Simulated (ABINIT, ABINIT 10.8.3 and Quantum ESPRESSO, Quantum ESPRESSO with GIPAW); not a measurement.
**Shieldings in CsI in space group Pm-3m from a nuclear dipole's orbital moment**

How well do two plane-wave methods agree on the shieldings of CsI in space group Pm-3m?

Program: ABINIT 10.8.3 and Quantum ESPRESSO with GIPAW. Level of theory: DFT, plane-wave PAW; levels as the steps name them. Results are calculated unless marked as measured.

## Step 1: Starting point

Symmetry: Pm-3m, No. 221, cubic system. Conventional cell: a = 4.567 Å, b = 4.567 Å, c = 4.567 Å, α = 90.00°, β = 90.00°, γ = 90.00°. Nearest to Cs lie 8 I at 3.95 Å. Nearest to I lie 8 Cs at 3.95 Å. Farther neighbours and most contacts between anions are not listed.

## Step 2: GIPAW: ground state

GIPAW goes first: it uses the crystal's symmetry and gives all sites in one run, so it is the cheaper road.

A patched development version of Quantum ESPRESSO; PAW files made with ld1.x from the pslibrary 1.0.0 recipes.

scf.in reads:

```
&control
  calculation = 'scf'
  prefix = 'x'
  outdir = './tmp/'
  pseudo_dir = './'
/
&system
  ibrav = 0
  nat = 2
  ntyp = 2
  ecutwfc = 55
  ecutrho = 330
  nbnd = 10
/
&electrons
  conv_thr = 1.0d-10
  mixing_beta = 0.7
  electron_maxstep = 100
/
ATOMIC_SPECIES
  Cs 132.905 Cs.pbe-spnd-kjpaw_psl.1.0.0-gipaw.UPF
  I 126.904 I.pbe-n-kjpaw_psl.1.0.0-gipaw.UPF
CELL_PARAMETERS angstrom
  4.56670000 0.00000000 0.00000000
  0.00000000 4.56670000 0.00000000
  0.00000000 0.00000000 4.56670000
ATOMIC_POSITIONS crystal
  Cs 0.00000000 0.00000000 0.00000000
  I 0.50000000 0.50000000 0.50000000
K_POINTS automatic
  4 4 4 0 0 0
```

Launch:

```
mpirun -np 4 pw.x -nk 4 -in scf.in > scf.out
```

Numbers of over 12 decimals in the logs are rounded to 6 here.

The log of the run:

```text
[...]
as large as its charge; the limit is 4.5
     Functions over the limit replaced by smooth ones with the moment of the charge, as mend_augmentation asks: 1
     This moves results (see INPUT_PW). Waves and levels in the save fit builds from 8.0dev_s219 on
     using ibrav=0 with symmetry is DISCOURAGED, use correct ibrav instead

     bravais-lattice index     =            0
     lattice parameter (alat)  =       8.6298  a.u.
     unit-cell volume          =     642.6937 (a.u.)^3
     number of atoms/cell      =            2
     number of atomic types    =            2
     number of electrons       =        16.00
     number of Kohn-Sham states=           10
     kinetic-energy cutoff     =      55.0000  Ry
     charge density cutoff     =     330.0000  Ry
     scf convergence threshold =      1.0E-10
     mixing beta               =       0.7000
     number of iterations used =            8  plain     mixing
     Exchange-correlation= SLA-PW-PBX-PBC
                           (   1   4   3   4   0   0   0)
[...]
Cs                9.00   132.90500     Cs( 1.00)
     I                 7.00   126.90400     I ( 1.00)

     48 Sym. Ops., with inversion, found
[...]
number of k points=    10
[...]
Dense  grid:    65117 G-vectors     FFT dimensions: (  50,  50,  50)

     Smooth grid:    35513 G-vectors     FFT dimensions: (  45,  45,  45)

     Initial potential from superposition of free atoms

     starting charge      15.9592, renormalised to      16.0000
     Starting wfcs are    9 atomic +    1 random wfcs

     Self-consistent Calculation

     iteration #  1     ecut=    55.00 Ry     beta= 0.70
     Davidson diagonalization with overlap
     ethr =  1.00E-02,  avg # of iterations =  4.6

     Threshold (ethr) on eigenvalues was too large:
     Diagonalizing with lowered threshold

     Davidson diagonalization with overlap
     ethr =  2.06E-04,  avg # of iterations =  2.2

     total energy              =    -794.87342630 Ry
     estimated scf accuracy    <       0.03145179 Ry

     iteration #  2     ecut=    55.00 Ry     beta= 0.70
     Davidson diagonalization with overlap
     ethr =  1.97E-04,  avg # of iterations =  2.1

     total energy              =    -794.88286802 Ry
     estimated scf accuracy    <       0.00541062 Ry

     iteration #  3     ecut=    55.00 Ry     beta= 0.70
[...]
total energy              =    -794.88386380 Ry
     estimated scf accuracy    <       0.00015746 Ry

[...]
total energy              =    -794.88392059 Ry
[...]
iteration # 10     ecut=    55.00 Ry     beta= 0.70
     Davidson diagonalization with overlap
     ethr =  2.32E-11,  avg # of iterations =  1.5

     total energy              =    -794.88392059 Ry
     estimated scf accuracy    <          2.1E-09 Ry

     iteration # 11     ecut=    55.00 Ry     beta= 0.70
     Davidson diagonalization with overlap
     ethr =  1.30E-11,  avg # of iterations =  2.0

     The highest empty levels of an scf can be off by 1 eV or more

     End of self-consistent calculation
     [one-electron energies left out]

     highest occupied, lowest unoccupied level (ev):     3.1285    7.0081

!    total energy              =    -794.88392059 Ry
     total all-electron energy =    -29807.049653 Ry
     estimated scf accuracy    <          1.8E-11 Ry

     The total energy is the sum of the following terms:
     one-electron contribution =      -2.25737021 Ry
     hartree contribution      =       8.18113688 Ry
     xc contribution           =     -36.97691767 Ry
     ewald contribution        =     -54.44992180 Ry
     one-center paw contrib.   =    -709.38084779 Ry

     convergence has been achieved in  11 iterations
[...]
JOB DONE.
```

The job ended after 7.9 s (4 MPI ranks of Arm Neoverse V2, shared host; peak memory 0.5 GiB; 31 s of CPU time).

## Step 3: GIPAW: response

nmr.in reads:

```
&inputgipaw
  job = 'nmr'
  prefix = 'x'
  tmp_dir = './tmp/'
  restart_mode = 'from_scratch'
  verbosity = 'low'
  q_gipaw = 0.01
  spline_ps = .true.
  conv_threshold = 1.0d-14
  use_nmr_macroscopic_shape = .false.
  pawproj(1) = .true.
  pawproj(2) = .true.
/
```

Launch:

```
mpirun -np 4 gipaw.x -in nmr.in > nmr.out
```

The log of the run:

```text
[banner, memory and clock lines left out]
[a note of our patched build left out]

     Parallelizing q-star over 1 images

     IMPORTANT: XC functional enforced from input :
     Exchange-correlation= PBE
                           (   1   4   3   4   0   0   0)
     Any further DFT definition will be discarded
     Please, verify this is what you really want

     In I.pbe-n-kjpaw_psl.1.0.0-gipaw.UPF the largest augmentation function (projectors 1 and 4, L = 1) is 6.9 times
     as large as its charge; the limit is 4.5
     Functions over the limit replaced by smooth ones with the moment of the charge, as in the saved run: 1

[...]
projs nearly linearly dependent: l=0  n1,n2= 1, 2  s=  0.99599729
[...]
alpha_pv=     40.7784 eV

     spline_ps is .false., expect some extrapolation errors

     q-space interpolation up to    66.00 Rydberg

     GIPAW job: nmr
     NMR macroscopic correction: no
[...]
Computing the magnetic susceptibility     isolve=0    ethr=  0.1000E-13
     Starting from scratch
     k-point #    1 of    10      pool #  1    cpu time:       0.8
[...]
ATTENTION: ik=   7  ibnd= 10  eigenvalues differ too much!
         9.3384      9.1079
     ATTENTION: ik=   7  ibnd= 10  eigenvalues differ too much!
         9.3384      9.1129
     ATTENTION: ik=   7  ibnd= 10  eigenvalues differ too much!
         9.3384      9.1129
     ATTENTION: ik=   7  ibnd= 10  eigenvalues differ too much!
         9.3384      9.1129
[...]
End of magnetic susceptibility calculation

     f-sum rule (1st term):
           -18.5849          0.0000          0.0000
             0.0000        -18.5849          0.0000
             0.0000          0.0000        -18.5849

     f-sum rule (2nd term):
             0.1457          0.0000          0.0000
             0.0000          0.1457          0.0000
             0.0000          0.0000          0.1457

     f-sum rule (should be   -18.3993):
           -18.4392          0.0000          0.0000
             0.0000        -18.4392          0.0000
             0.0000          0.0000        -18.4392

[... susceptibilities left out ...]
     Contributions to the NMR chemical shifts: -------------------------------

     Macroscopic shape contribution in ppm:                    0.00
             0.0000          0.0000          0.0000
             0.0000          0.0000          0.0000
             0.0000          0.0000          0.0000

     Core contribution in ppm:

     Atom  1  Cs  pos: (  0.000000  0.000000  0.000000)  core sigma:        5984.74
     Atom  2  I   pos: (  0.500000  0.500000  0.500000)  core sigma:        5697.05

     Bare contribution in ppm:

     Atom  1  Cs  pos: (  0.000000  0.000000  0.000000)  bare sigma:          89.50
[...]
Atom  2  I   pos: (  0.500000  0.500000  0.500000)  bare sigma:          49.44
[...]
Diamagnetic contribution in ppm:

     Atom  1  Cs  pos: (  0.000000  0.000000  0.000000)  dia sigma:         -22.71
[...]
Atom  2  I   pos: (  0.500000  0.500000  0.500000)  dia sigma:          -1.88
[...]
Paramagnetic contribution in ppm:

     Atom  1  Cs  pos: (  0.000000  0.000000  0.000000)  para sigma:       -3377.85
[...]
Atom  2  I   pos: (  0.500000  0.500000  0.500000)  para sigma:       -2267.53
[...]
Paramagnetic US occ-occ contribution in ppm:

     Atom  1  Cs  pos: (  0.000000  0.000000  0.000000)  para_oo sigma:           0.71
[...]
Atom  2  I   pos: (  0.500000  0.500000  0.500000)  para_oo sigma:           3.86
[...]
Paramagnetic US L_R Q_R contribution in ppm:

     Atom  1  Cs  pos: (  0.000000  0.000000  0.000000)  para_lq sigma:        2595.43
[...]
Atom  2  I   pos: (  0.500000  0.500000  0.500000)  para_lq sigma:         824.14
[...]
Total NMR chemical shifts in ppm: ---------------------------------------
     (adopting the Simpson convention for anisotropy and asymmetry)-----------

     Atom  1  Cs  pos: (  0.000000  0.000000  0.000000)  Total sigma:        5269.82
[...]
Cs      1    anisotropy:     -0.00    eta:    0.0000
[...]
Atom  2  I   pos: (  0.500000  0.500000  0.500000)  Total sigma:        4305.09
[...]
I       2    anisotropy:      0.00    eta:    0.0000
[...]
```

Run time: 43 s. Hardware: 4 MPI ranks; peak memory 0.37 GiB; 2.8 min of CPU time.

(Continued in part 2 of 3.)

[Banner, clock, file and dataset-listing lines were taken out of the logs.]

[Logs are printed without paths, hosts, clocks, repeated set-up lines and the standing remarks that a program may print on its own settings, such as how far it seeks lower states.]

[Hosts, paths, dates, database ids (printed as entryN), source tags and the programs' standing remarks are cut or masked in the printed files.]

[This study's Quantum ESPRESSO runs used a patched development version (8.0dev).]
